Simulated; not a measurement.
# Band gap of ZnGeP2 (I-42d) from density functionals to GW, part 2 of 2

Wanted: a ladder of band gaps for ZnGeP2 (I-42d), from density functionals to G0W0.

Density functionals, hybrids and G0W0, plane waves, PAW. Known limits of the many-body steps: finite bands, screening cutoff and k mesh; no spin-orbit coupling in G0W0; d shells not analysed.

So far. Step 5 (HSE06 on the 4×4×4 mesh): Over mesh and listed points the gap is 1.950 eV, from k = Γ to k = (0.500, 0.500, -0.500). The least direct gap found is 2.045 eV, at k = Γ. HSE06 against PBE: 1.950 − 1.197 = +0.753 eV. The runs also differ in mesh (6×6×6 and 4×4×4), and the conduction bottom lies at another k point, so how much of this comes from the functional alone is not known. Step 6 (PBE0 on the 4×4×4 mesh): Over mesh and listed points the gap is 2.607 eV, from k = Γ to k = (0.500, 0.500, -0.500).

The database entry behind the starting cell differs from later determinations by our own check (c about 0.5 % long), so it need not match the best structure at ambient conditions.

In doubt: masses and optical values from hybrid runs of this build are listed as unsure (steps 9, 10), which bears on the screening that GW takes from such a start.

### 7. DDH-PBE0 on the 4×4×4 mesh

The input asks for a share of exact exchange of one over the crystal's ε∞, which the program works out first.

This step: DFT, dielectric-dependent PBE0 (fraction 1/eps_inf of PBE), plane waves, PAW.

Contents of input.yaml:

```yaml
crystal:
  lattice:
    - [-2.73, 2.73, 5.38]
    - [2.73, -2.73, 5.38]
    - [2.73, 2.73, -5.38]
  atoms:
    - { symbol: Zn, position: [0.0, 0.0, 0.0] }
    - { symbol: Zn, position: [0.75, 0.25, 0.5] }
    - { symbol: Ge, position: [0.5, 0.5, 0.0] }
    - { symbol: Ge, position: [0.25, 0.75, 0.5] }
    - { symbol: P, position: [0.375, 0.3778799897, 0.5028799897] }
    - { symbol: P, position: [0.6221200103, 0.125, 0.9971200103] }
    - { symbol: P, position: [0.875, 0.8721200103, 0.4971200103] }
    - { symbol: P, position: [0.1278799897, 0.625, 0.0028799897] }
  host: atoms
kpoints:
  mp_grid: { grid: [4, 4, 4] }
  band_path:
    path:
      - [0.0, 0.0, 0.0]
      - [0.0, 0.0, 0.5]
      - [0.25, 0.25, 0.25]
      - [0.0, 0.5, 0.0]
      - [0.5, 0.5, -0.5]
      - [0.31437256, 0.68562744, -0.31437256]
      - [-0.31437256, 0.31437256, 0.31437256]
      - [-0.12874511, 0.12874511, 0.5]
    npoints: 1
hamiltonian:
  xc:
    exchange: pbe
    correlation: pbe
    exx: { coeff: inverse_dielectric }
scf:
  occupations: { method: fixed }
  n_extra_bands: 6
output:
  eigenvalues: true
```

Launch:

```sh
dft run input.yaml --threads 3 --pin off --max-ram 92160MiB --backend cuda --events-out ev --progress --plain --runs-dir out --devices 1 --max-vram 13GiB
```

Numbers of over 12 decimals in the logs are rounded to 6 here.

Log:

```text
[...]
the fraction of exact exchange is that of a crystal of Zn2Ge2P4
GPUs: using 1 of 1 available (devices: 1).
[...]
a weight of exact exchange comes from the crystal, and the text's number only plans the run
Solving k-mesh 4×4×4 for the fraction of exact exchange
[...]
Fermi energy:    7.083290 eV
[...]
--- Band table (eV; the first three rows and the last of 13) ---
  k-point 0: bands = [... 32 lower, 4.4117, 7.0027, 7.0027, 7.0833, 8.9045, 8.9130, 9.1618, 10.7288, ... 2 higher]
  k-point 1: bands = [... 32 lower, 4.8933, 5.2680, 5.7629, 6.7511, 9.3749, 9.6518, 10.5545, 11.2959, ... 2 higher]
  k-point 2: bands = [... 32 lower, 5.8397, 5.8397, 6.2969, 6.2969, 8.7439, 8.7439, 10.6035, 10.6035, ... 2 higher]
  k-point 12: bands = [... 32 lower, 5.0943, 5.0943, 5.6678, 5.6678, 8.7640, 8.7640, 8.9922, 8.9922, ... 2 higher]
[key lines of the parts left out:]
Free energy (F): -18254.023582 eV
```

Run time: 1.8 min. Hardware: 1 × NVIDIA H100 80GB HBM3 (shared by 6 runs) with 3 threads of AMD EPYC 7R13 (Zen 3), shared host; peak memory 6.1 GiB; 3.7 min of CPU time.

Numbers from this step:

| Property | Result |
| --- | --- |
| gap | 1.661 eV |
| valence top at | Γ |
| conduction bottom at | X |
| least direct gap | 1.821 eV |
| exact-exchange fraction | 0.08321 |

Over mesh and listed points the gap is 1.661 eV, from k = Γ to k = (0.000, 0.000, 0.500). The least direct gap found is 1.821 eV, at k = Γ. DDH-PBE0 against PBE0: 1.661 − 2.607 = −0.946 eV. Mesh, set of files and cutoff are the same, but the conduction bottom lies at another k point, so this need not be the shift of one pair of states.

### 8. G0W0@PBE, 4×4×4 mesh, 953 empty bands, screening to 190 eV

G0W0 replaces the xc potential by a self-energy built once from the orbitals of the start. Levels are corrected in the window of bands that the input names, at points of the mesh.

This step: G0W0 on PBE, plane waves, PAW.

Contents of input.yaml:

```yaml
crystal:
  lattice:
    - [-2.73, 2.73, 5.38]
    - [2.73, -2.73, 5.38]
    - [2.73, 2.73, -5.38]
  atoms:
    - { symbol: Zn, position: [0.0, 0.0, 0.0] }
    - { symbol: Zn, position: [0.75, 0.25, 0.5] }
    - { symbol: Ge, position: [0.5, 0.5, 0.0] }
    - { symbol: Ge, position: [0.25, 0.75, 0.5] }
    - { symbol: P, position: [0.375, 0.3778799897, 0.5028799897] }
    - { symbol: P, position: [0.6221200103, 0.125, 0.9971200103] }
    - { symbol: P, position: [0.875, 0.8721200103, 0.4971200103] }
    - { symbol: P, position: [0.1278799897, 0.625, 0.0028799897] }
kpoints:
  mp_grid: { grid: [4, 4, 4] }
hamiltonian:
  xc: pbe
scf:
  occupations: { method: fixed }
gw:
  n_empty_bands: 953
  ecut_chi: 190.0
  qp_bands: [v2, c2]
  qp_kpoints: band_edges
  screening: { model: contour_deformation }
```

Log:

```text
GPUs: using 1 of 1 available (devices: 1).
[...]
GPU FFT provider: cuFFT
GPU libraries: cuBLAS 13.8.2, cuFFT 12.4.0, cuSOLVER 12.3.4
Crystal: 8 atoms, lattice volume = 160.386 Å³
Basis set: ecut = 420 eV, 3081 PW (Γ)
Bands: 44, of which v1, the nominal top of the filled ones, is band 36 counted from 1 (35 counted from 0)
Symmetry: 8 space group operations
[...]
k-points: 13 of 64 (time reversal used)
[...]
1    38      9.4132   -10.5959    -4.1256   -14.8232  0.7574     9.5151     9.5149  root
[...]
12    35      5.9800   -17.1986     1.8940   -14.6125  0.7435     5.2772     5.2880  root
    12    36      5.9800   -17.1986     1.8940   -14.6125  0.7435     5.2772     5.2880  root
    12    37      8.5756    -9.3569    -3.7327   -13.0725  0.7724     8.5585     8.5585  root
    12    38      8.5756    -9.3569    -3.7327   -13.0725  0.7724     8.5585     8.5585  root
[key lines of the parts left out:]
SCF converged after 7 iterations
Free energy (F): -18252.565913 eV
Fermi energy:    7.334774 eV
```

Wall time 1.7 min (1 × NVIDIA H100 80GB HBM3 (shared by 6 runs) with 3 threads); peak memory 3.6 GiB; 2.9 min of CPU time.

Numbers from this step:

| Property | Result |
| --- | --- |
| bands summed | 989 |
| RPA ε∞ on this mesh (eigenvalues) | 12.73, 12.73, 13.18 |
| plane waves in the screening matrix | 977 |
| G0W0 gap over the corrected points | 1.845 eV |
| k of the valence top | 0, 0, 0 |
| k of the conduction bottom | -0.5, -0.5, -0.5 |
| starting gap on the mesh | 1.196 eV |
| Z at the valence top | 0.7565 |
| Z at the conduction bottom | 0.7724 |
| least direct G0W0 gap over the corrected points | 1.895 eV |

Over 9 of 13 irreducible mesh points the G0W0 gap is 1.845 eV, from k = Γ to k = (-0.500, -0.500, -0.500). The PBE gap of this run on the mesh is 1.196 eV. Other states bound it: the two that bound the G0W0 gap lie 1.241 eV apart in PBE, so state for state the correction is 1.845 − 1.241 = +0.604 eV, while gap against gap it is 1.845 − 1.196 = +0.649 eV.

### 9. G0W0@HSE06, 4×4×4 mesh, 443 empty bands, screening to 114 eV

This step: G0W0 on HSE06, plane waves, PAW.

input.yaml, as its differences from that of step 8:

```diff
@@ -17,3 +17,3 @@
 hamiltonian:
-  xc: pbe
+  xc: hse06
 scf:
@@ -21,4 +21,4 @@
 gw:
-  n_empty_bands: 953
-  ecut_chi: 190.0
+  n_empty_bands: 443
+  ecut_chi: 114
   qp_bands: [v2, c2]
```

Log:

```text
GPUs: using 1 of 1 available (devices: 1).
[...]
GPU FFT provider: cuFFT
GPU libraries: cuBLAS 13.8.2, cuFFT 12.4.0, cuSOLVER 12.3.4
Crystal: 8 atoms, lattice volume = 160.386 Å³
Basis set: ecut = 420 eV, 3081 PW (Γ)
Bands: 44, of which v1, the nominal top of the filled ones, is band 36 counted from 1 (35 counted from 0)
Symmetry: 8 space group operations
[...]
k-points: 13 of 64 (time reversal used)
[...]
1    37      9.4604    -8.1271    -3.7347   -11.8384  0.8011     9.4371     9.4371  root
     1    38      9.8262   -10.1518    -3.8965   -14.1404  0.7868     9.9183     9.9182  root
[...]
12    35      5.3920   -16.8347     1.8100   -14.8499  0.7742     5.2168     5.2172  root
    12    36      5.3920   -16.8347     1.8100   -14.8499  0.7742     5.2168     5.2172  root
    12    37      8.8306    -8.6814    -3.5779   -12.2766  0.8006     8.8479     8.8479  root
    12    38      8.8306    -8.6814    -3.5779   -12.2766  0.8006     8.8479     8.8479  root
[key lines of the parts left out:]
Free energy (F): -18256.316512 eV
Fermi energy:    6.880907 eV
```

Run time: 92 s. Hardware: 1 × NVIDIA H100 80GB HBM3 (shared by 6 runs) with 3 threads; peak memory 2.3 GiB; 2.3 min of CPU time.

This step gave:

- bands summed: 479
- RPA ε∞ on this mesh (eigenvalues): 8.544, 8.544, 8.695
- plane waves in the screening matrix: 445
- G0W0 gap over the corrected points: 2.132 eV
- k of the valence top: 0, 0, 0
- k of the conduction bottom: 0, 0, 0
- starting gap on the mesh: 1.950 eV
- Z at the valence top: 0.7863
- Z at the conduction bottom: 0.8090
- least direct G0W0 gap over the corrected points: 2.132 eV

Over 9 of 13 irreducible mesh points the G0W0 gap is 2.132 eV, direct, at k = Γ. The HSE06 gap of this run on the mesh is 1.950 eV. Other states bound it: the two that bound the G0W0 gap lie 2.045 eV apart in HSE06, so state for state the correction is 2.132 − 2.045 = +0.087 eV, while gap against gap it is 2.132 − 1.950 = +0.182 eV. G0W0@HSE06 against G0W0@PBE with 479 bands (a further run, in the table below): 2.132 − 1.819 = +0.313 eV. Mesh, set of files and cutoffs are the same, but the conduction bottom lies at another k point, so this need not be the shift of one pair of states.

### 10. G0W0@PBE0, 4×4×4 mesh, 443 empty bands, screening to 114 eV

This step: G0W0 on PBE0, plane waves, PAW.

input.yaml, as its differences from that of step 9:

```diff
@@ -17,3 +17,3 @@
 hamiltonian:
-  xc: hse06
+  xc: pbe0
 scf:
```

Log:

```text
GPUs: using 1 of 1 available (devices: 1).
[...]
GPU FFT provider: cuFFT
GPU libraries: cuBLAS 13.8.2, cuFFT 12.4.0, cuSOLVER 12.3.4
Crystal: 8 atoms, lattice volume = 160.386 Å³
Basis set: ecut = 420 eV, 3081 PW (Γ)
Bands: 44, of which v1, the nominal top of the filled ones, is band 36 counted from 1 (35 counted from 0)
Symmetry: 8 space group operations
[...]
k-points: 13 of 64 (time reversal used)
[...]
1    37      9.7936    -8.1024    -3.6488   -11.4873  0.8139     9.5302     9.5297  root
     1    38     10.1573   -10.1284    -3.8180   -13.8078  0.8008    10.0188    10.0186  root
[...]
12    35      5.0242   -16.8545     1.7210   -15.2245  0.7895     5.1151     5.1152  root
    12    36      5.0242   -16.8545     1.7210   -15.2245  0.7895     5.1151     5.1152  root
    12    37      9.1578    -8.6505    -3.5008   -11.9286  0.8135     8.9354     8.9350  root
    12    38      9.1578    -8.6505    -3.5008   -11.9286  0.8135     8.9354     8.9350  root
[key lines of the parts left out:]
Free energy (F): -18257.177150 eV
Fermi energy:    6.551165 eV
```

Wall time 83 s (1 × NVIDIA H100 80GB HBM3 (shared by 6 runs) with 3 threads); peak memory 2.3 GiB; 1.9 min of CPU time.

This step gave:

```
bands summed                                    : 479
RPA ε∞ on this mesh (eigenvalues)               : 7.426, 7.426, 7.525
plane waves in the screening matrix             : 445
G0W0 gap over the corrected points              : 2.294 eV
k of the valence top                            : 0, 0, 0
k of the conduction bottom                      : 0, 0, 0
starting gap on the mesh                        : 2.607 eV
Z at the valence top                            : 0.8002
Z at the conduction bottom                      : 0.8211
least direct G0W0 gap over the corrected points : 2.294 eV
```

Over 9 of 13 irreducible mesh points the G0W0 gap is 2.294 eV, direct, at k = Γ. The PBE0 gap of this run on the mesh is 2.607 eV. Other states bound it: the two that bound the G0W0 gap lie 2.702 eV apart in PBE0, so state for state the correction is 2.294 − 2.702 = −0.408 eV, while gap against gap it is 2.294 − 2.607 = −0.313 eV. G0W0@PBE0 against G0W0@HSE06 with 479 bands: 2.294 − 2.132 = +0.162 eV, with the same mesh, files and cutoffs, and both edges at the same k points. The program's warnings for this run: coarse exchange mesh.

### 11. The ladder

Each gap is the least one over the points named; times are wall times on shared hosts, not benchmarks. A G0W0 time includes the run's own self-consistent start. Runs with listed points see these and the mesh alone, so an edge that moves elsewhere is missed. Rows marked * are further runs, not shown as steps, whose inputs differ from the G0W0 step on the same start in the columns given; solver thresholds can differ too. Symmetry makes (0.500, 0.500, -0.500) and (-0.500, -0.500, -0.500) one point.

| level | mesh | files, cutoff | bands summed, screening | points | gap (eV) | valence top | conduction bottom | least direct gap (eV) | time |
| --- | --- | --- | --- | --- | --- | --- | --- | --- | --- |
| LDA | 6×6×6 | soft_2 PAW, 420 eV | - | mesh and listed points | 1.057 | Γ | (0.000, 0.000, 0.500) | 1.150 | 7.2 s |
| PBE | 6×6×6 | soft_2 PAW, 420 eV | - | mesh and path | 1.197 | Γ | (0.000, 0.000, 0.500) | 1.328 | 7.8 s |
| PBE+SOC | 6×6×6 | soft_2 PAW, 420 eV | - | mesh and listed points | 1.185 | Γ | (0.000, 0.000, 0.500) | 1.319 | 9.8 s |
| HSE06 | 4×4×4 | soft_2 PAW, 420 eV | - | mesh and listed points | 1.950 | Γ | (0.500, 0.500, -0.500) | 2.045 | 36 s |
| PBE0 | 4×4×4 | soft_2 PAW, 420 eV | - | mesh and listed points | 2.607 | Γ | (0.500, 0.500, -0.500) | 2.702 | 33 s |
| DDH-PBE0 | 4×4×4 | soft_2 PAW, 420 eV | - | mesh and listed points | 1.661 | Γ | (0.000, 0.000, 0.500) | 1.821 | 1.8 min |
| G0W0@PBE* | 4×4×4 | soft_2 PAW, 420 eV | 192, 57 eV | 10 of 13 irreducible mesh points | 1.711 | Γ | Γ | 1.711 | 20 s |
| G0W0@PBE* | 4×4×4 | soft_2 PAW, 420 eV | 479, 114 eV | 9 of 13 irreducible mesh points | 1.819 | Γ | (-0.500, -0.500, -0.500) | 1.833 | 39 s |
| G0W0@PBE | 4×4×4 | soft_2 PAW, 420 eV | 989, 190 eV | 9 of 13 irreducible mesh points | 1.845 | Γ | (-0.500, -0.500, -0.500) | 1.895 | 1.7 min |
| G0W0@HSE06 | 4×4×4 | soft_2 PAW, 420 eV | 479, 114 eV | 9 of 13 irreducible mesh points | 2.132 | Γ | Γ | 2.132 | 92 s |
| G0W0@PBE0 | 4×4×4 | soft_2 PAW, 420 eV | 479, 114 eV | 9 of 13 irreducible mesh points | 2.294 | Γ | Γ | 2.294 | 83 s |

### 12. Results

| Quantity | Value |
| --- | --- |
| LDA, over mesh and listed points | 1.057 eV |
| PBE, over mesh and path | 1.197 eV |
| PBE+SOC, over mesh and listed points | 1.185 eV |
| HSE06, over mesh and listed points | 1.950 eV |
| PBE0, over mesh and listed points | 2.607 eV |
| DDH-PBE0, over mesh and listed points | 1.661 eV |
| G0W0@PBE (989 bands, 4×4×4), over 9 of 13 irreducible mesh points | 1.845 eV |
| G0W0@HSE06, over 9 of 13 irreducible mesh points | 2.132 eV |
| G0W0@PBE0, over 9 of 13 irreducible mesh points | 2.294 eV |
| known limits | finite bands, screening cutoff and k mesh; no spin-orbit coupling in G0W0; d shells not analysed |

The rows run from 1.057 eV (LDA) to 2.607 eV (PBE0). They differ in mesh, bands and screening cutoff of G0W0 and the points over which the gap was sought as well as in level, so only pairs that share these are like for like. PBE against LDA: 1.197 − 1.057 = +0.140 eV, with the same mesh, files and cutoff, and both edges at the same k points. PBE+SOC against PBE: 1.185 − 1.197 = −0.012 eV, with the same mesh, set of files (read in its fully relativistic form for the spin-orbit run) and cutoff, and both edges at the same k points. The spin-orbit run sees mesh and listed points alone, so its gap is an upper bound: the coupling can move an edge off these points, the more so as this crystal has no centre of inversion, and the change over the zone, its sign included where it is small, is not known. PBE0 against HSE06: 2.607 − 1.950 = +0.657 eV, with the same mesh, files and cutoff, and both edges at the same k points. G0W0@PBE0 against G0W0@HSE06 with 479 bands: 2.294 − 2.132 = +0.162 eV, with the same mesh, files and cutoffs, and both edges at the same k points. The dielectric-dependent hybrid took 0.083 of exact exchange, against 0.25 in PBE0. G0W0@PBE (989 bands, 4×4×4) moves the gap of its own start on the mesh by 1.845 − 1.196 = +0.649 eV, with other states at the edges (they lie 1.241 eV apart at the start). Both edges that PBE shows over mesh and path lie at k points where levels were corrected. G0W0 has the conduction bottom at another k point than that. Levels at other points were not corrected, so a lower G0W0 gap elsewhere in the zone is not ruled out. G0W0@HSE06 moves the gap of its own start on the mesh by 2.132 − 1.950 = +0.182 eV, with other states at the edges (they lie 2.045 eV apart at the start). Both edges that HSE06 shows over mesh and listed points lie at k points where levels were corrected. G0W0 has the conduction bottom at another k point than that. Levels at other points were not corrected, so a lower G0W0 gap elsewhere in the zone is not ruled out. G0W0@PBE0 moves the gap of its own start on the mesh by 2.294 − 2.607 = −0.313 eV, with other states at the edges (they lie 2.702 eV apart at the start). Both edges that PBE0 shows over mesh and listed points lie at k points where levels were corrected. G0W0 has the conduction bottom at another k point than that. Levels at other points were not corrected, so a lower G0W0 gap elsewhere in the zone is not ruled out. What spin-orbit coupling does to the G0W0 levels was not computed, so no sum with the G0W0 gap is formed. For G0W0@PBE: from 192 bands and 57 eV to 989 bands and 190 eV the gap moves by 1.845 − 1.711 = +0.134 eV (rung by rung 1.711, 1.819, 1.845 eV); bands and screening cutoff rise together, so their parts are not told apart. The states that bound the gap change along the series, so no limit is drawn and it is not known. The other G0W0 rows are shown at one basis each (479 bands), so their distance from the limit is not known here. For G0W0@PBE0: the program's warnings for this run: coarse exchange mesh. The G0W0 runs are scalar-relativistic. One-shot GW is known to converge slowly in bands for compounds with shallow d shells. The cell holds Zn; the filling of the d shell and its place against the gap were not analysed here. No pair of G0W0 runs that differ in the mesh alone is shown (4×4×4 is a supercell whose nearest images lie 22 Å apart), so the error from the mesh is not known here. G0W0@PBE runs of this series with other atomic data on the same mesh, not shown as steps, give 1.814 eV (hard PAW, 820 eV, 487 bands, screening to 114 eV; the table's row with the same empty bands and screening cutoff has 1.819 eV); where bands and cutoffs differ too, the part of the files is not isolated.

[Paths, hosts, dates, memory and timing lines, banners, echoed tables and standing remarks are left out of the program output.]

[Logs are printed without paths, hosts, clocks, repeated set-up lines and the standing remarks that a program may print on its own settings, such as how far it seeks lower states.]

[Runs of the session that timed out or met a known fault of the program may be left out.]

[Cells called generated may have been cut or substituted from an entry of the Crystallography Open Database or the Materials Project.]

[Hosts, paths, dates, database ids (printed as entryN), source tags and the programs' standing remarks are cut or masked in the printed files.]

[Where an RPA ε∞ is given, it is that of the G0W0 mesh and is not shown converged in it. Names of k-points follow the symmetry that the program found, which can be lower than the space group named. Band edges on a path are those of the sampled points; other points can move an edge, and change direct to indirect where valleys lie close.]

[Hybrid gaps are those of their k-mesh and are not shown converged in it.]
